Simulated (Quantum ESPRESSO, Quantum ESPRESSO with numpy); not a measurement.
# What limits the mobility in BeSe

Estimate the carrier mobilities of BeSe from masses, dielectric constants, phonons and deformation potentials. The cell was relaxed beforehand at this level; its volume lies 0.9 % over that of the starting entry.

Main program and level: Quantum ESPRESSO 7.5; DFT LDA, scalar-relativistic, plane waves, GBRV ultrasoft pseudopotentials.

This is a report of a sequence of runs, with most program output left out.

The database entry behind the starting cell differs from later determinations by our own check (about 1.3 % short), so it need not match the best structure at ambient conditions.

## 1. The structure

Symmetry: F-43m, No. 216, cubic system. The conventional cell has a = 5.085 Å, b = 5.085 Å, c = 5.085 Å, α = 90.00°, β = 90.00°, γ = 90.00°. Nearest to Be lie 4 Se at 2.20 Å. Se has 4 Be at 2.20 Å nearest. Farther neighbours and most contacts between anions are not listed.

As a file:

```cif
data_structure
_symmetry_space_group_name_H-M 'F-43m'
_symmetry_Int_Tables_number 216
_cell_length_a 5.0846
_cell_length_b 5.0846
_cell_length_c 5.0846
_cell_angle_alpha 90.000
_cell_angle_beta 90.000
_cell_angle_gamma 90.000
_cell_volume 131.45
loop_
_atom_site_label
_atom_site_type_symbol
_atom_site_symmetry_multiplicity
_atom_site_Wyckoff_symbol
_atom_site_fract_x
_atom_site_fract_y
_atom_site_fract_z
_atom_site_occupancy
Be1 Be 4 a 0.00000 0.00000 0.00000 1
Se1 Se 4 d 0.25000 0.25000 0.75000 1
```

## 2. Ground state

The self-consistent density of the unstrained cell, on which its band runs build.

File scf.in:

```
&control
   calculation = 'scf'
   prefix = 'x'
   outdir = './tmp'
   pseudo_dir = './pseudo'
   tprnfor = .true.
   tstress = .true.
/
&system
   ibrav = 0
   nat = 2
   ntyp = 2
   ecutwfc = 45.0
   ecutrho = 270.0
   occupations = 'fixed'
   nbnd = 7
/
&electrons
   conv_thr = 1.0d-12
   mixing_beta = 0.7
   electron_maxstep = 100
/
ATOMIC_SPECIES
 Be      9.0122  Be.upf
 Se     78.9710  Se.upf
CELL_PARAMETERS angstrom
     0.000000000    2.542290231    2.542290231
     2.542290231    0.000000000    2.542290231
     2.542290231    2.542290231    0.000000000
ATOMIC_POSITIONS crystal
 Be     0.000000000   0.000000000   0.000000000
 Se     0.250000000   0.250000000   0.250000000
K_POINTS automatic
 8 8 8 0 0 0
```

Run with:

```sh
$ OMP_NUM_THREADS=1 mpirun -n 4 pw.x -nk 4 -in scf.in > scf.out
```

Elapsed: 2.5 s, on 4 MPI ranks of Arm Neoverse V2, shared host; peak memory 0.08 GiB.

This step gave:

```
free energy                  : -970.1240 eV
energy per atom              : -485.0620 eV
volume per atom              : 16.43 Å³
pressure                     : 0.004 GPa
gap on the ground-state mesh : 2.392 eV
```

At this level the gap is 2.39 eV on the k-mesh of the self-consistent run, which can miss the band edges.

## 3. Curvature at the band edges

Central differences along 13 directions give the curvature at each extremum. Two step lengths are used, which the caption names.

File bands.in:

```
&control
  verbosity = 'high'
   calculation = 'bands'
   prefix = 'x'
   outdir = './tmp'
   pseudo_dir = './pseudo'
/
&system
  nbnd = 13
   ibrav = 0
   nat = 2
   ntyp = 2
   ecutwfc = 45.0
   ecutrho = 270.0
   occupations = 'fixed'
/
&electrons
  diago_full_acc = .true.
  diago_thr_init = 1.0d-9
   conv_thr = 1.0d-12
   mixing_beta = 0.7
   electron_maxstep = 100
/
ATOMIC_SPECIES
 Be      9.0122  Be.upf
 Se     78.9710  Se.upf
CELL_PARAMETERS angstrom
     0.000000000    2.542290231    2.542290231
     2.542290231    0.000000000    2.542290231
     2.542290231    2.542290231    0.000000000
ATOMIC_POSITIONS crystal
 Be     0.000000000   0.000000000   0.000000000
 Se     0.250000000   0.250000000   0.250000000
K_POINTS crystal
 106
   0.000000000 -0.500000000 -0.500000000 1
   0.000000000 -0.483815278 -0.483815278 1
   0.016184722 -0.500000000 -0.483815278 1
   0.016184722 -0.483815278 -0.500000000 1
   0.011444327 -0.488555673 -0.477111346 1
  -0.011444327 -0.488555673 -0.500000000 1
   0.011444327 -0.477111346 -0.488555673 1
  -0.011444327 -0.500000000 -0.488555673 1
      [... 98 more points cut here ...]
```

Run with:

```sh
$ OMP_NUM_THREADS=1 mpirun -n 4 pw.x -nk 4 -in bands.in > bands.out
```

It took 7.8 s on 4 MPI ranks; peak memory 0.09 GiB.

This step gave:

| Property | Result |
| --- | --- |
| gap | 2.392 eV |
| least direct gap at the extrema | 4.423 eV |

Principal masses from central differences at 0.008 and 0.03 1/Å; none where several bands meet, where no mass tensor could be fitted or where the gap at the point is too small for a parabola; 0.04 and 0.08 1/Å away from Γ, extrapolated to zero step, since the plane-wave count jumps with k. Band extrema:

```tsv
band	point	k1	k2	k3	valleys in the zone	degeneracy	E - E_VBM (eV)	direct gap there (eV)	m1 (m_e)	m2 (m_e)	m3 (m_e)	DOS mass of one valley (m_e)	conductivity mass (m_e)	non-parabolicity (1/eV)
conduction	X	0	-0.5	-0.5	3	1	2.392	5.188	0.257	0.257	0.832	0.38	0.334	-
valence	Γ	0	0	0	1	3	0	4.423	-	-	-	-	-	-
```

The refined gap is 2.392 eV, within a few meV of the value on the ground-state mesh. The valence top is threefold here, which spin–orbit coupling would split.

## 4. Deformation potentials

Levels of different cells share no zero. Differences between bands need none; single edges are taken against the potential at the nuclei and a deep semicore band.

This step: DFT LDA, scalar-relativistic, plane waves, GBRV ultrasoft pseudopotentials (Quantum ESPRESSO with numpy post-processing).

This step gave:

```
bulk modulus                            : 84.4 GPa
conduction volume potential             : 4.543 eV, from the deepest semicore band
valence volume potential                : 2.327 eV, from the deepest semicore band
C11                                     : 138.5 GPa
C12                                     : 57 GPa
C44                                     : 70.7 GPa
shear deformation potential b           : -1.865 eV (Bir-Pikus, valence band at Γ)
shear deformation potential d           : -4.798 eV (Bir-Pikus, valence band at Γ)
Ξu of the X valleys                     : 7.204 eV, Herring-Vogt Xi_u of that conduction valley
effective acoustic potentials           : 6.66, 6.85 eV, electrons and holes, as the scattering model takes them: the volume part, with a shear part where a uniaxial potential or b and d were obtained; below cubic symmetry the r.m.s. over the strain directions that were run, each counted once
volume deformation potential of the gap : 2.216 eV, dE_gap/dlnV
pressure coefficient of the gap         : -26.3 meV/GPa
```

Central differences at +-0.01; hydro per unit volume strain; trig: xy = yz = xz; mean over a degenerate set; potential at the nuclei: smooth potential under a Gaussian of 0.2 Å, mean over atoms; neither reference gives absolute potentials. Deformation, by row:

```tsv
strain	band	point	kx (Å⁻¹)	ky (Å⁻¹)	kz (Å⁻¹)	dE/d(strain), from the electrostatic potential at the nuclei (eV)	the same from the deepest semicore band (eV)	lowest branch less the mean (eV)	highest branch less the mean (eV)
hydro	conduction	X	-1.236	0	0	2.963	4.543	-	-
hydro	valence	Γ	0	0	0	0.747	2.327	0	0
zz	conduction	X	-1.236	0	0	0.561	2.144	-	-
zz	conduction	X	0	0	-1.236	7.766	9.349	-	-
zz	valence	Γ	0	0	0	0.749	2.332	-3.731	1.865
trig	conduction	X	-1.236	0	0	0.047	0.043	-	-
trig	valence	Γ	0	0	0	-0.002	-0.006	-16.62	8.31
```

One per cent more volume, by uniform scaling, moves the gap of 2.39 eV by +22 meV.

## 5. Zone-centre phonons and dielectric response

The response to fields and displacements at Γ gives ε∞, the Born charges and the optical modes.

This step: DFT LDA, scalar-relativistic, plane waves, GBRV ultrasoft pseudopotentials (Quantum ESPRESSO 7.5).

File ph.in:

```
phonons
&inputph
   prefix = 'x'
   outdir = './tmp'
   fildyn = 'g.dyn'
   tr2_ph = 1.0d-16
   epsil = .true.
/
0.000000000 0.000000000 0.000000000
```

scf.in is that of step 2.

Run with:

```sh
$ OMP_NUM_THREADS=1 mpirun -n 4 ph.x -nk 4 -in ph.in > ph.out
```

The job ended after 28 s (4 MPI ranks; peak memory 0.25 GiB).

Numbers from this step:

* Γ frequencies: -2.48, -2.48, -2.48, 523.1, 523.1, 523.1 cm⁻¹ (negative: imaginary), no sum rule, no LO-TO term
* Γ symmetry: T_2 G_15 P_4 I+R, T_2 G_15 P_4 I+R, T_2 G_15 P_4 I+R, T_2 G_15 P_4 I+R, T_2 G_15 P_4 I+R, T_2 G_15 P_4 I+R

ε∞:

```
6.20 0.00 0.00
0.00 6.20 0.00
0.00 0.00 6.20
```

Born charge (rows field, columns displacement), before the sum rule (e), principal values of the symmetric part by kind of site:

```tsv
atom	atoms with these values	low	middle	high	mean
Be1	1	1.49	1.49	1.49	1.49
Se2	1	-1.49	-1.49	-1.49	-1.49
```

In full for Be1:

```
1.49 0.00 0.00
0.00 1.49 0.00
0.00 0.00 1.49
```

Normalised displacements of the dynamical-matrix file; no sum rule. Modes at Γ, with each element's share of the kinetic energy:

```tsv
mode	frequency (cm⁻¹)	symmetry	Be %	Se %
1	-2.5	T_2 G_15 P_4 I+R	10	90
2	-2.5	T_2 G_15 P_4 I+R	10	90
3	-2.5	T_2 G_15 P_4 I+R	10	90
4	523.1	T_2 G_15 P_4 I+R	90	10
5	523.1	T_2 G_15 P_4 I+R	90	10
6	523.1	T_2 G_15 P_4 I+R	90	10
```

Displacements in mode 5 (523.1 cm⁻¹), the largest set to 1:
```
Be1  0.00  0.00 -1.00
Se2  0.00  0.00  0.11
```

The ε∞ is isotropic, 6.20. Mean Born charge (rows field, columns displacement), before the sum rule: Be1 1.49, Se2 -1.49 e.

## 6. Modes, infrared intensities and the static constant

The dynamical matrix is diagonalised with the sum rule, and the modes' dipoles give the ionic part of the static constant.

File dynmat.in:

```
&input
   fildyn = 'g.dyn'
   asr = 'simple'
   fileig = 'dynmat.eig'
   lperm = .true.
/
```

Run with:

```sh
$ dynmat.x -in dynmat.in > dynmat.out
```

Elapsed: 0.48 s, on 1 thread; peak memory 0.25 GiB.

Numbers from this step:

- frequencies: 0, 0, 0, 522.9, 522.9, 522.9 cm⁻¹

Unit eigenvectors of the mass-weighted matrix after the sum rule; no LO-TO term. The modes at Γ (shares of kinetic energy by element, %):

```tsv
mode	frequency (cm⁻¹)	symmetry	Be %	Se %
1	0.0	T_2 G_15 P_4 I+R	10	90
2	0.0	T_2 G_15 P_4 I+R	10	90
3	0.0	T_2 G_15 P_4 I+R	10	90
4	522.9	T_2 G_15 P_4 I+R	90	10
5	522.9	T_2 G_15 P_4 I+R	90	10
6	522.9	T_2 G_15 P_4 I+R	90	10
```

Each mode apart, no LO-TO term. Lines of the infrared spectrum (strongest = 100):

```tsv
position (cm⁻¹)	lines merged	label	IR intensity, relative
523	3	T_2 G_15 P_4 I+R	100
```

ε₀ (ions relaxed, fixed cell):

```
7.71 0.00 0.00
0.00 7.71 0.00
0.00 0.00 7.71
```

The highest mode in this list at Γ, 522.9 cm⁻¹, is mostly motion of Be (90 % of the kinetic energy). The strongest infrared line lies at 523 cm⁻¹ (T_2 G_15 P_4 I+R).

## 7. Zone-centre modes with the field of longitudinal waves

File dynmat.in:

```
&input
   fildyn = 'g.dyn'
   asr = 'simple'
   fileig = 'dynmat.eig'
   q(1) = 1.0
   q(2) = 0.0
   q(3) = 0.0
/
```

Run with:

```sh
$ dynmat.x -in dynmat.in > dynmat.out
```

It took 0.47 s on 1 thread; peak memory 0.25 GiB.

This step gave:

* frequencies: 0, 0, 0, 522.9, 522.9, 583.1 cm⁻¹

## 8. Polaron and mobility models

The masses and dielectric data now enter closed formulas: Feynman's polaron for polar coupling, and, with the potentials and the stiffness, relaxation times for acoustic, polar and impurity scattering.

This step: DFT LDA, scalar-relativistic, plane waves, GBRV ultrasoft pseudopotentials (Quantum ESPRESSO with numpy post-processing).

This step gave:

* electron hydrogenic level: 76.5 meV, effective-mass donor or acceptor, conductivity mass and static constant
* electron bohr radius: 12.2 Å
* hole hydrogenic level: 113 meV, effective-mass donor or acceptor, conductivity mass and static constant
* hole bohr radius: 8.26 Å
* Fröhlich estimate of the gap shift: -47 meV, zero-point, weak-coupling estimate
* Wannier exciton binding: 70.6, 45.7 meV, with eps_inf and with eps_static

Parabolic valleys; elastic rates added, polar scattering with in-scattering (Rode's ladder). Electrons at 300 K, model:

```tsv
n = N_ionised (cm^-3)	mobility (cm²/Vs)	|S| (uV/K)	conductivity (S/cm)	power factor (uW/cm K²)
1.00e15	879	1008	0.141	0.143
1.00e16	796	815	1.27	0.846
1.00e17	551	631	8.84	3.52
1.00e18	268	454	42.9	8.86
1.00e19	155	265	248	17.4
1.00e20	106	100	1700	17.1
```

Parabolic valleys; elastic rates added, polar scattering with in-scattering (Rode's ladder). Holes at 300 K, model:

```tsv
n = N_ionised (cm^-3)	mobility (cm²/Vs)	|S| (uV/K)	conductivity (S/cm)	power factor (uW/cm K²)
1.00e15	297	1100	0.0477	0.0576
1.00e16	283	905	0.454	0.371
1.00e17	231	717	3.7	1.9
1.00e18	137	539	21.9	6.38
1.00e19	75.7	355	121	15.3
1.00e20	62.2	159	996	25.1
```

Isotropic Froehlich model, one effective LO mode; binding, v, w, mass and radius near 0 K, while the mobility takes v and w at 300 K. Polarons, by row:

```tsv
carrier	Froehlich alpha	alpha hw (meV)	Feynman binding energy (meV)	v	w	model mass v²/w² (band masses)	radius (Å)	Hellwarth mobility at 300 K (cm²/Vs)
electron	0.267	19.3	19.5	2.97	2.91	1.04	58.5	571
hole	0.384	27.7	28	2.99	2.9	1.06	33.9	263
```

300 K, model. Mobility against carriers; values in cm²/Vs:

```tsv
carriers (cm^-3)	electron, mobility	hole, mobility
1.0e15	879	297
1.0e16	796	283
1.0e17	551	231
1.0e18	268	137
1.0e19	155	75.7
1.0e20	106	62.2
```

Models at n = N_ionised = 1e16 cm^-3; no intervalley or optical deformation scattering. Electron mobility against temperature; values in cm²/Vs:

```tsv
temperature (K)	Hellwarth polaron	acoustic	polar optical	impurity	total
100	61900	14900	4.6e5	7150	3670
150	5440	8090	28200	11300	2970
200	1720	5260	6650	15800	1930
300	571	2860	1410	25800	796
400	336	1860	611	36800	422
500	245	1330	366	48700	273
700	169	803	207	74500	161
```

Models at n = N_ionised = 1e16 cm^-3; no intervalley or optical deformation scattering. The hole mobility by temperature; values in cm²/Vs:

```tsv
temperature (K)	Hellwarth polaron	acoustic	polar optical	impurity	total
100	28500	3210	2.2e5	6070	1540
150	2510	1750	13300	9760	1050
200	789	1130	3130	13800	658
300	263	617	662	22800	283
400	155	401	287	32700	156
500	113	287	172	43400	103
700	78	173	97.3	66900	60.8
```

Formulas: α = (e²/4πε₀ħ)(1/ε∞ − 1/ε₀)√(m/2ħω) with the density-of-states mass of one valley; Feynman's variational v and w at temperature (Ōsaka), with Hellwarth's mobility on the conductivity mass; acoustic rate ∝ D² kT g(E)/C; Brooks–Herring impurities; elastic rates added at each energy, and the polar term solved with its in-scattering on Rode's ladder of energies E ± ħω; hydrogenic level 13.6 eV · m/ε₀² on the conductivity mass. The relaxation-time rows were computed again from the same inputs, since a first pass had left out the in-scattering and read low.

The models took:

| Property | Result |
| --- | --- |
| masses from | DFT LDA, scalar-relativistic, plane waves, GBRV ultrasoft pseudopotentials  |
| coupling from | DFT LDA, scalar-relativistic, plane waves, GBRV ultrasoft pseudopotentials  |
| ε∞ | 6.196  |
| ε static | 7.705  |
| LO energy | 72.3 meV, effective (Hellwarth-Biaggio B) |
| longitudinal modulus | 162.5 GPa |
| potential reference | deepest semicore band  |
| electron DOS mass | 0.38 m_e, one valley and band |
| electron conductivity mass | 0.334 m_e |
| electron valleys or bands | 3  |
| electron deformation potential | 6.66 eV (0.5 at least) |
| hole DOS mass | 0.784 m_e, one valley and band |
| hole conductivity mass | 0.494 m_e |
| hole valleys or bands | 3  |
| hole deformation potential | 6.85 eV (0.5 at least) |

## 9. What came out

```json
{
  "electron polaron": "α = 0.267, binding 19.5 meV, Hellwarth mobility (polar modes) 571 cm²/Vs at 300 K",
  "hole polaron": "α = 0.384, binding 28 meV, Hellwarth mobility (polar modes) 263 cm²/Vs at 300 K",
  "electron mobility, model, 300 K, 1e17 cm⁻³": "551 cm²/Vs",
  "hole mobility, model, 300 K, 1e17 cm⁻³": "231 cm²/Vs",
  "electron hydrogenic level": "76.5 meV, effective-mass donor or acceptor, conductivity mass and static constant",
  "electron bohr radius": "12.2 Å",
  "hole hydrogenic level": "113 meV, effective-mass donor or acceptor, conductivity mass and static constant",
  "hole bohr radius": "8.26 Å",
  "Fröhlich estimate of the gap shift": "-47 meV, zero-point, weak-coupling estimate",
  "Wannier exciton binding": "70.6, 45.7 meV, with eps_inf and with eps_static"
}
```

What this shows: The relaxation-time mobilities include in-scattering, computed again from the inputs after a first pass without it. Both carriers couple weakly to the polar modes (α under 1), and a band picture holds. The continuum model cannot tell whether a carrier traps itself on a few atoms, as holes do in many halides and oxides. Two models stand side by side: the polaron model dresses the carrier and counts polar modes alone, while the relaxation-time model keeps the bare mass and adds acoustic and impurity scattering, so their mobilities need not agree. Hellwarth's formula also reads low where kT is well under the phonon energy, by about 3kT/2ħω. For electrons at 300 K and 1e16 cm⁻³ the polar optical scattering limits the model's mobility. For holes at 300 K and 1e16 cm⁻³ the acoustic scattering limits the model's mobility. These are closed-form models on parabolic, isotropic bands, good for trends. They leave out intervalley, optical deformation and piezoelectric scattering, so where polar coupling is weak the mobilities can be several times too high, for holes up to ten times. Semilocal functionals usually give gaps that are too small, and light masses that are too light along with them. Spin–orbit coupling is left out, which can shift and split bands of the heavier elements.

[Launcher and loader lines and one remark on files are left out of these logs.]

[Logs are printed without paths, hosts, clocks, repeated set-up lines and the standing remarks that a program may print on its own settings, such as how far it seeks lower states.]

[Hosts, paths, dates, database ids (printed as entryN), source tags and the programs' standing remarks are cut or masked in the printed files.]
